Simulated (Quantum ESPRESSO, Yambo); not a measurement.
Two runs on GaAs (F-43m).

The structure is cubic, space group F-43m (No. 216). Conventional cell: a = 5.654 Å, b = 5.654 Å, c = 5.654 Å, α = 90.00°, β = 90.00°, γ = 90.00°. Ga has 4 As at 2.45 Å nearest. Nearest to As lie 4 Ga at 2.45 Å. Farther neighbours are not listed.

```xyz
2
Lattice="0.0000 2.8269 2.8269 2.8269 0.0000 2.8269 2.8269 2.8269 0.0000" Properties=species:S:1:pos:R:3 pbc="T T T"
Ga    0.0000    0.0000    0.0000
As    1.4134    1.4134    1.4134
```

The cell and positions come from the Crystallography Open Database and are kept as given unless a step says otherwise.

The first (Yambo, G0W0 on PBE, norm-conserving files, 4×4×4 mesh, 132 bands, screening to 142.9 eV, Godby-Needs plasmon pole) moved the gap on the mesh from 0.51 eV to 1.12 eV.

Q: What gap does the second give (Yambo, G0W0 on PBE, norm-conserving files, 4×4×4 mesh, 304 bands, screening to 217.7 eV, Godby-Needs plasmon pole)?

1.09 eV, that is −0.03 eV from the first. More bands and a higher cutoff deepen the correlation part, unequally for the two edges.

In the G0W0 run levels were corrected at 1 k point alone, so a gap called «on the mesh» is the least over those, and an edge elsewhere would be missed.

The 4×4×4 mesh is coarse for this cell, which bears on the long-range parts of exchange and screening.

Wall times in the study that this comes from, which may hold more runs than are used here (PBE, GaAs, 2 atoms, cutoff 76 Ry), all on 4 MPI ranks of Arm Neoverse N1, shared host:

| program | run | k-mesh | bands | wall time |
| --- | --- | --- | --- | --- |
| Quantum ESPRESSO's pw.x | SCF | 6×6×6 | – | 11 s |
| Quantum ESPRESSO's pw.x | states at fixed density | 4×4×4 | 304 | 46 s |

Each time is that of one step. Some steps read the files of earlier runs, which need not all be listed here.

[Paths, hosts, dates, memory and timing lines, banners, echoed tables and standing remarks are left out of the program output.]

[Logs are printed without paths, hosts, clocks, repeated set-up lines and the standing remarks that a program may print on its own settings, such as how far it seeks lower states.]

[Runs of the session that timed out or met a known fault of the program may be left out.]

[Hosts, paths, dates, database ids (printed as entryN), source tags and the programs' standing remarks are cut or masked in the printed files.]

[This study's Quantum ESPRESSO runs used version 7.5.]
